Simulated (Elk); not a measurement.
An input for Elk 11.2.3 (patched build) (TlBr (Pm-3m)):

```
tasks
  185
  186
  187

xctype
  20

rgkmax
  8.5

gmaxvr
  18.0

lmaxapw
  10

lmaxo
  8

nxlo
  2

lorbcnd
  .true.

autolinengy
  .true.

tshift
  .false.

ngridk
  4 4 4

vkloff
  0.05 0.15 0.25

nempty
  10

swidth
  0.00551

scissor
  0.00000

gmaxrf
  2.5

wplot
  183 100 0
  0.0 0.3369

optcomp
  1 1
  2 2
  3 3

nvbse
  3

ncbse
  3

sppath
  './'

avec
  7.5211099760 0.0000000000 0.0000000000
  0.0000000000 7.5211099760 0.0000000000
  0.0000000000 0.0000000000 7.5211099760

atoms
  2
  'Tl.in'
  1
  0.0000000000 0.0000000000 0.0000000000
  'Br.in'
  1
  0.5000000000 0.5000000000 0.5000000000
```

```sh
OMP_NUM_THREADS=4 elk > log
```

**Question.** How long will it take on 4 threads of Arm Neoverse V1, shared host, and how much memory?

It took 55 s; on shared hardware allow 27 s to 1.8 min. Peak host memory was 0.18 GiB.

The matrix is small, so building the kernel's matrix elements and any screening outweighs its diagonalisation.

[Paths, hosts, dates, memory and timing lines, banners, echoed tables and standing remarks are left out of the program output.]

[Logs are printed without paths, hosts, clocks, repeated set-up lines and the standing remarks that a program may print on its own settings, such as how far it seeks lower states.]

[Runs of the session that timed out or met a known fault of the program may be left out.]

[Hosts, paths, dates, database ids (printed as entryN), source tags and the programs' standing remarks are cut or masked in the printed files.]
